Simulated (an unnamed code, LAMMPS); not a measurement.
## Glassy 71GeO2-14Al2O3-14SrO (mol %) (66 atoms): a reference run and its variants

Density of this cell: 3.78 g/cm³. The cell holds 66 atoms: 15 Ge, 6 Al, 3 Sr and 42 O. Cell: a = 9.866 Å, b = 9.866 Å, c = 9.866 Å, α = 90.0°, β = 90.0°, γ = 90.0°. 66 atoms (15 Ge, 6 Al, 3 Sr, 42 O) placed at random at 3.73 g/cm³, melted at 4000 K for 10 ps at fixed volume with the Morse and Coulomb pair potential with partial charges (Pedone, Malavasi, Menziani, Cormack and Segre, J. Phys. Chem. B 110, 11780 (2006)). Quenched from 4000 K to 300 K at 20 K/ps and fixed volume, held 10 ps at zero pressure.

Geometry: as in the input.

Reference run: Kohn-Sham DFT, PBE, PAW (set soft_2), plane waves (unnamed code), cutoff 420 eV, Γ point, fixed occupations.

| Quantity | Value |
| --- | --- |
| r.m.s. force component | 1.228 eV/Å |
| pressure | 6.855 GPa |
| gap (highest filled to lowest empty level) | 1.396 eV |
| SCF cycles | 9 |
| time | 4 s on 4 threads of AMD EPYC 9R45, shared host |

**Question.** The same geometry is run again with each of these changes. How far do the results move, and how long does each run take?
- functional HSE06
- functional r2SCAN (500 eV)
- functional LDA
- functional PBE0
- functional PBEsol
- functional B3LYP

Differences are against the plane-wave reference (Kohn-Sham DFT, PBE, PAW (set soft_2), plane waves), whose r.m.s. force component is 1.23 eV/Å. Times are for 4 threads of AMD EPYC 9R45, shared host. The reference's time includes grids, which some other runs skip.

| run | Δ force, r.m.s. (meV/Å) | share of r.m.s. force (%) | Δ pressure (GPa) | Δ gap (eV) | cycles | time | host memory (GiB) |
| --- | --- | --- | --- | --- | --- | --- | --- |
| reference | - | - | - | - | 9 | 4 s | 1.3 |
| functional HSE06 | 199 | 16.2 | -5.39 | 1.67 | 20 | 64 s | 2.7 |
| functional r2SCAN (500 eV) | 163 | 13.2 | -5.30 | 0.536 | 10 | 10 s | 2.5 |
| functional LDA | 198 | 16.1 | -8.01 | -0.105 | 11 | 3.7 s | 1.2 |
| functional PBE0 | 199 | 16.2 | -5.46 | 2.43 | 20 | 63 s | 2.7 |
| functional PBEsol | 94.2 | 7.67 | -3.75 | -0.0427 | 11 | 4.1 s | 1.3 |
| functional B3LYP | 146 | 11.9 | -2.82 | 1.94 | 18 | 55 s | 2.8 |

Among the changes of functional, dispersion, potentials or spin set against this reference, functional PBE0 moves the forces most, by 199 meV/Å r.m.s. (16 %). The gap changes by +1.67 eV with HSE06. 

[Hosts, paths, dates, database ids (printed as entryN), source tags and the programs' standing remarks are cut or masked in the printed files.]
